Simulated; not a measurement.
# Formation energy and levels of the substitutional impurity B_O in Al2O3 (R-3c), part 2 of 2

Wanted: the transition levels of a substitutional impurity in Al2O3 (R-3c), from a cell of 80 host atoms with 1 O taken out and 1 B put in.

Place-levels on PBEsol runs: charge-transition levels and formation energies with image-charge correction and potential alignment at the atomic sites; PAW set soft_1.

So far: Set-up; The runs of each charge state.

### 3. Placing the levels, PBEsol

A charged cell interacts with its images and the background, and its potential has another zero than the host's. place-levels removes the first by a point-charge model, screened by the static dielectric constant since the ions have relaxed around the charge, and the second by comparing potentials at atoms far from the defect.

The host is a run of the defect-free crystal in the same cutoffs, grids and k-points, so that basis and sampling errors cancel in part in the differences. The host is run in a cell of 10 atoms on a matching mesh. Its band edges are searched through the zone by a band path, so the gap is smaller than, or equal to, that on the mesh. Chemical potentials are energies per atom of O (O2 molecule) and B (alpha-rhombohedral (B12)), run with the same functional and cutoff.

File levels.point.yaml:

```yaml
host:
  run: host.point.run
states: [qm2_M1.point.run, qm1.point.run, qm1_M2.point.run, q0_M1.point.run, q0_M3.point.run, qp1.point.run, qp1_M2.point.run]
geometry_from:
  qm2_M1.point.run: qm2_M1.relax.run
  qm1.point.run: qm1.relax.run
  qm1_M2.point.run: qm1_M2.relax.run
  q0_M1.point.run: q0_M1.relax.run
  q0_M3.point.run: q0_M3.relax.run
  qp1.point.run: qp1.relax.run
  qp1_M2.point.run: qp1_M2.relax.run
  host.point.run: host.relax.run
chemical_potentials:
  O:
    energy: -558.291301
    dataset: <sha256 of the dataset>
  B:
    energy: -152.669504
    dataset: <sha256 of the dataset>
epsilon: [3.29, 3.29, 3.26]
static_epsilon: [9.66, 9.66, 11.75]
vertical:
  - { from: qm2_M1.point.run, to: qm2_M1.point_neutral.run }
  - { from: qm1.point.run, to: qm1.point_neutral.run }
  - { from: qm1_M2.point.run, to: qm1_M2.point_neutral.run }
  - { from: qp1.point.run, to: qp1.point_neutral.run }
  - { from: qp1_M2.point.run, to: qp1_M2.point_neutral.run }
```

Command:

```
$ dft place-levels levels.point.yaml -- --threads 4 --pin off --max-ram 7536MiB
```

Output:

```text
[... repeated set-up lines and file paths are left out, and long positions are rounded to six places ...]
(+1/0) 3.877 eV above the valence edge, 2.162 eV under the conduction edge; not on the lower envelope
(0/-1) 3.799 eV above the valence edge, 2.239 eV under the conduction edge; not on the lower envelope
(-1/-2) 4.982 eV above the valence edge, 1.056 eV under the conduction edge
(+1/-1) 3.838 eV above the valence edge, 2.200 eV under the conduction edge: charges between them are lowest nowhere
formation energy of charge +1: +7.525 eV with the Fermi level at the valence edge
formation energy of charge 0: +11.402 eV with the Fermi level at the valence edge
formation energy of charge -1: +15.201 eV with the Fermi level at the valence edge
formation energy of charge -2: +20.183 eV with the Fermi level at the valence edge
vertical -2 to 0: no energy, since no alignment is typed
  the change from vertical[0].from (qm2_M1.point.run) to vertical[0].to (qm2_M1.point_neutral.run): by its potential at epsilon [3.29, 3.29, 3.26] it stands at 0.625 0.283 0.466, with an rms radius of about 1.9 Å (0.9 1.2 1.2 Å across the planes of the cell's [...]
vertical -1 to 0: no energy, since no alignment is typed
  the change from vertical[1].from (qm1.point.run) to vertical[1].to (qm1.point_neutral.run): by its potential at epsilon [3.29, 3.29, 3.26] it stands at 0.625 0.286 0.464, with an rms radius of about 1.9 Å (0.8 1.2 1.2 Å across the planes of the cell's [...]
vertical -1 to 0: no energy, since no alignment is typed
  the change from vertical[2].from (qm1_M2.point.run) to vertical[2].to (qm1_M2.point_neutral.run): by its potential at epsilon [3.29, 3.29, 3.26] it stands at 0.625 0.283 0.467, with an rms radius of about 1.6 Å (0.9 1.0 1.0 Å across the planes of the cell's [...]
vertical +1 to 0: no energy, since no alignment is typed
  the change from vertical[3].from (qp1.point.run) to vertical[3].to (qp1.point_neutral.run): by its potential at epsilon [3.29, 3.29, 3.26] it stands at 0.634 0.256 0.417, with an rms radius of about 2.9 Å (1.5 1.9 1.7 Å across the planes of the cell's [...]
vertical +1 to 0: no energy, since no alignment is typed
  the change from vertical[4].from (qp1_M2.point.run) to vertical[4].to (qp1_M2.point_neutral.run): by its potential at epsilon [3.29, 3.29, 3.26] it stands at 0.663 0.238 0.425, with an rms radius of about 1.7 Å (1.2 0.8 0.9 Å across the planes of the cell's [...]
  edges by pbesol, gap 6.038 eV; the host is sampled to repeats of 19.09 Å
  the defect's cells are sampled to repeats of 19.09 Å, like sampling
  charge +1: -43425.5219 eV with its correction of +0.173 eV, at epsilon [9.66, 9.66, 11.75], aligned at sites: -0.0563 eV, mean over 29 atomic sites at or beyond 4.77 Å from the defect at [0.6250, 0.2779, 0.4721], with +0.007545 for the charge's moments and [...]
  charge 0: +0.000 eV for its dipole among its images, +0.000 omitted
  charge -1: -43402.8357 eV with its correction of +0.249 eV, at epsilon [9.66, 9.66, 11.75], aligned at sites: -0.0199 eV, mean over 29 atomic sites at or beyond 4.77 Å from the defect at [0.6250, 0.2779, 0.4721], with +0.001189 for the charge's moments and [...]
  charge -2: -43390.3480 eV with its correction of +0.920 eV, at epsilon [9.66, 9.66, 11.75], aligned at sites: -0.0023 eV, mean over 29 atomic sites at or beyond 4.77 Å from the defect at [0.6250, 0.2779, 0.4721], with +0.000000 for the charge's moments and [...]
  charge +1: states[6] (qp1_M2.point.run) stands 0.744 eV higher, with a moment of 2.00 μB against 0.00
  charge 0: states[4] (q0_M3.point.run) stands 0.463 eV higher, with a moment of 3.00 μB against 1.00
  charge -1: states[2] (qm1_M2.point.run) stands 0.144 eV higher, with a moment of 2.00 μB against 0.00
  of states[5] (qp1.point.run): it parts from the run at its places by a charge that spreads by about 1.9 Å along one vector (1.4 Å or more is wide), by its potential at epsilon [3.29, 3.29, 3.26], taken for that of held ions (one typed too small widens it), [...]
  of states[3] (q0_M1.point.run): its displacements don't fall off away from the defect: farther atoms stand 0.018 Å off the host's places. [...]
  of states[1] (qm1.point.run): its displacements don't fall off away from the defect: farther atoms stand 0.023 Å off the host's places. [...]
  of states[0] (qm2_M1.point.run): it parts from the run that its charge is read beside by 2 carriers, of which the mean alone is read, by its potential at epsilon [3.29, 3.29, 3.26], taken for that of held ions (one typed too small widens it): that is [...]
  of states[6] (qp1_M2.point.run): its alignment with the host at atomic sites is doubtful: the mean over the far sites moves by +0.0542 eV from their farther parts to their nearer, more than 0.05 eV. [...]
  of states[2] (qm1_M2.point.run): its displacements don't fall off away from the defect: farther atoms stand 0.017 Å off the host's places. [...]
  of vertical[0].from (qm2_M1.point.run): its displacements don't fall off away from the defect: farther atoms stand 0.019 Å off the host's places. [...]
  of vertical[0].to (qm2_M1.point_neutral.run): its displacements don't fall off away from the defect: farther atoms stand 0.019 Å off the host's places. [...]
  of vertical[1].from (qm1.point.run): its displacements don't fall off away from the defect: farther atoms stand 0.023 Å off the host's places. [...]
  of vertical[1].to (qm1.point_neutral.run): its displacements don't fall off away from the defect: farther atoms stand 0.023 Å off the host's places. [...]
  of vertical[2].from (qm1_M2.point.run): its displacements don't fall off away from the defect: farther atoms stand 0.017 Å off the host's places. [...]
  of vertical[2].to (qm1_M2.point_neutral.run): its displacements don't fall off away from the defect: farther atoms stand 0.017 Å off the host's places. [...]
  of vertical[3].from (qp1.point.run): its displacements don't fall off away from the defect: farther atoms stand 0.048 Å off the host's places. [...]
  of vertical[3].to (qp1.point_neutral.run): its displacements don't fall off away from the defect: farther atoms stand 0.048 Å off the host's places. [...]
  of vertical[4].from (qp1_M2.point.run): its displacements don't fall off away from the defect: farther atoms stand 0.031 Å off the host's places. [...]
  of vertical[4].to (qp1_M2.point_neutral.run): its displacements don't fall off away from the defect: farther atoms stand 0.031 Å off the host's places. [...]
```

It took 0.86 s on 4 threads of Arm Neoverse V1, shared host.

Levels between the charges placed, in eV above the valence top:

```csv
,gap (eV),(+1/0),(0/−1),(−1/−2)
PBEsol,6.04,3.88,3.80,4.98
```

Corrections by state:

```
charge  moment (μB)  image terms and alignment (eV)  band filling (eV)                                ε used  over the lowest of its charge, as the program ranks them, band filling apart (eV)
    +1          0.0                           0.173                  -  principal values (9.66, 9.66, 11.75)                                                                              0.000
     0          1.0                           0.000                  -                                     -                                                                              0.000
    −1          0.0                           0.249                  -  principal values (9.66, 9.66, 11.75)                                                                              0.000
    −2          1.0                           0.920                  -  principal values (9.66, 9.66, 11.75)                                                                              0.000
    +1          2.0                           0.174                  -  principal values (9.66, 9.66, 11.75)                                                                              0.744
     0          3.0                           0.000                  -                                     -                                                                              0.463
    −1          2.0                           0.229                  -  principal values (9.66, 9.66, 11.75)                                                                              0.144
```

The charged structures listed were also run neutral, and place-levels reads from each pair, by the potential or the spins, how wide the charge is by which they differ; that can be the carrier of either run.

```
charge  rms radius (Å)  spread where it is widest against the cell (Å)  wide from (Å)  reading
    +1             2.9                                            1.88           1.36     wide
    −1             1.9                                            1.25           1.36   narrow
    −2             1.9                                            1.16           1.36   narrow
```

The neutral runs of these pairs need not share the spin of the lowest neutral state, and very wide values only mean spread over the cell.

From the program's caveats on the states, each cut to its opening words:

- charge +1: it parts from the run at its places by a charge that spreads by about 1.9 Å along one vector (1.4 Å or more is wide), by its potential at epsilon [3.29, 3.29, [...]
- charge +1: its alignment with the host at atomic sites is doubtful: the mean over the far sites moves by +0.0663 eV from their farther parts to their nearer, more than [...]
- charge +1: its displacements don't fall off away from the defect: farther atoms stand 0.048 Å off the host's places
- charge 0 (1 μB): its displacements don't fall off away from the defect: farther atoms stand 0.018 Å off the host's places
- charge −1: its displacements don't fall off away from the defect: farther atoms stand 0.023 Å off the host's places
- charge −2 (1 μB): it parts from the run that its charge is read beside by 2 carriers, of which the mean alone is read, by its potential at epsilon [3.29, 3.29, 3.26], taken for [...]
- charge −2 (1 μB): its displacements don't fall off away from the defect: farther atoms stand 0.019 Å off the host's places
- charge +1 (2 μB): its alignment with the host at atomic sites is doubtful: the mean over the far sites moves by +0.0542 eV from their farther parts to their nearer, more than [...]
- charge +1 (2 μB): its displacements don't fall off away from the defect: farther atoms stand 0.031 Å off the host's places
- charge −1 (2 μB): its displacements don't fall off away from the defect: farther atoms stand 0.017 Å off the host's places

The host's formation energy from the elements is -3.093 eV per atom; it sets how far the chemical potentials can move.

Limit set by the element alone; other compounds of these elements are not counted. Chemical potentials from the elements' reference states: Al 0.00 eV, O -5.15 eV, B 0.00 eV. Formation energy by charge state (Al-rich; gap 6.04 eV):

| charge | at valence top (eV) | at conduction bottom (eV) | correction included (eV) |
| --- | --- | --- | --- |
| +1 | 2.37 | 8.41 | 0.17 |
| 0 | 6.25 | 6.25 | 0.00 |
| −1 | 10.05 | 4.01 | 0.25 |
| −2 | 15.03 | 2.95 | 0.92 |

Fermi level (eV), lowest formation energy (eV) and a bar from the least value:
```
     0.00       2.37 
     0.55       2.92 ####
     1.10       3.47 #########
     1.65       4.02 #############
     2.19       4.56 #################
     2.74       5.11 #####################
     3.30       5.67 ##########################
     3.84       6.20 ##############################
     4.39       5.65 ##########################
     4.94       5.10 #####################
     5.49       4.05 #############
     6.04       2.95 #####
```

Limit set by the element alone; other compounds of these elements are not counted. Chemical potentials from the elements' reference states: O 0.00 eV, Al -7.73 eV, B 0.00 eV. Formation energy by charge state (O-rich; gap 6.04 eV):

```
charge  at valence top (eV)  at conduction bottom (eV)  correction included (eV)
    +1                 7.52                      13.56                      0.17
     0                11.40                      11.40                      0.00
    −1                15.20                       9.16                      0.25
    −2                20.18                       8.11                      0.92
```

Fermi level (eV), lowest formation energy (eV) and a bar from the least value:
```
     0.00       7.52 
     0.55       8.07 ####
     1.10       8.62 #########
     1.65       9.17 #############
     2.19       9.72 #################
     2.74      10.27 #####################
     3.30      10.82 ##########################
     3.84      11.36 ##############################
     4.39      10.81 ##########################
     4.94      10.26 #####################
     5.49       9.20 #############
     6.04       8.11 #####
```

### 4. The same at the relaxations' own k-points

The relaxations' own energies give the levels at their sampling, for comparison.

File levels.relax_mesh.yaml:

```yaml
host:
  run: host.relax.run
states: [qm2_M1.relax.run, qm1.relax.run, qm1_M2.relax.run, q0_M1.relax.run, q0_M3.relax.run, qp1.relax.run, qp1_M2.relax.run]
chemical_potentials:
  O:
    energy: -558.291301
    dataset: <sha256 of the dataset>
  B:
    energy: -152.669504
    dataset: <sha256 of the dataset>
```

Command:

```
$ dft place-levels levels.relax_mesh.yaml -- --threads 4 --pin off --max-ram 7536MiB
```

Output:

```text
[...]
(-1/-2) 5.002 eV above the valence edge, 1.035 eV under the conduction edge
[...]
formation energy of charge +1: +7.474 eV with the Fermi level at the valence edge
formation energy of charge 0: +11.364 eV with the Fermi level at the valence edge
formation energy of charge -1: +15.187 eV with the Fermi level at the valence edge
formation energy of charge -2: +20.188 eV with the Fermi level at the valence edge
  edges by pbesol, gap 6.036 eV; the host is sampled to repeats of 9.55 Å
[... the lines on each state left out ...]
```

Wall time 0.24 s (4 threads).

Levels between neighbouring charges, in eV above the valence top:

```csv
,gap (eV),(+1/0),(0/−1),(−1/−2)
"one point at (¼, ¼, ¼)",6.04,3.89,3.82,5.00
a 2×2×2 shifted mesh,6.04,3.88,3.80,4.98
```

Going from one point at (¼, ¼, ¼) to a 2×2×2 shifted mesh moves the levels that carry no band-filling term by up to 0.02 eV and formation energies against the elements by up to 0.05 eV.

### 5. Results

```yaml
gap_of_the_host: 6.04 eV (PBEsol)
level_plus_1_over_0: 3.88 eV above the valence top, not a change between lowest states
level_0_minus_1: 3.80 eV above the valence top, not a change between lowest states
level_minus_1_minus_2: 4.98 eV above the valence top
level_plus_1_minus_1: 3.84 eV above the valence top
lowest_of_the_charges_placed_just_above_the_valence_top_0p02_ev: +1
lowest_of_the_charges_placed_just_below_the_conduction_bottom_0p02_ev: −2
lowest_formation_energy_at_mid_gap_of_the_charges_run_al_rich: 5.39 eV
lowest_formation_energy_at_mid_gap_of_the_charges_run_o_rich: 10.54 eV
```

Of the charges placed (−2, −1, 0 and +1), the lowest changes at 3.84 eV (+1/−1) and 4.98 eV (−1/−2) above the valence top, in a gap of 6.04 eV. (+1/−1) passes over charge 0, which lies 0.04 eV above the two there; a lower structure or spin state of it, if missed, would change that. Charges above +1 and below −2 were not placed, so these runs say nothing of levels that involve them. States placed: +1 at 0 μB and 2 μB; 0 at 1 μB and 3 μB; −1 at 0 μB and 2 μB; −2 at 1 μB. Other spin states or structures, where not listed, weren't placed. At charge +1 the atom put in ends up to 1.0 Å from its starting place, so the name tells the start alone and the levels can join different sites. B is taken at its element; compounds, which aren't counted here, bound the chemical potentials and would shift these formation energies. Going from one point at (¼, ¼, ¼) to a 2×2×2 shifted mesh moves the levels that carry no band-filling term by up to 0.02 eV and formation energies against the elements by up to 0.05 eV. The program doubts the alignment of potentials for at least one state, a sign that the cell is small. What this leaves open: PBEsol makes the gap too small and tends to spread out bound carriers; where a gas molecule sets a chemical potential or the host's formation energy, its binding is uncorrected.

Calculation against experiment:

| quantity | measured | PBEsol |
| --- | --- | --- |
| band gap (least gap of the host; the measured gap is an optical one, which needn't be the least gap) (eV) | 8.7 | 6.04 (-2.66 eV) |

Measured values from pmc:5906618 (2018).

How well it matches: The band gap is off by -2.66 eV: a clear miss. Local and semilocal functionals usually give gaps below the measured ones. An optical gap can lie under the band gap by the exciton's binding. Zero-point and thermal motion shift the measured gap.

[Logs are printed without paths, hosts, clocks, repeated set-up lines and the standing remarks that a program may print on its own settings, such as how far it seeks lower states.]

[Hosts, paths, dates, database ids (printed as entryN), source tags and the programs' standing remarks are cut or masked in the printed files.]

[Where a table of states has a column of steps, it counts the stored structures, which are thinned; the runs took as many ionic steps or more.]

[A defect's name tells the site on which it was built; relaxed atoms can leave that site.]

[For some hosts the program warned that the k-mesh of the response run may be too coarse for force constants and the static dielectric constant; such warnings are not shown here.]
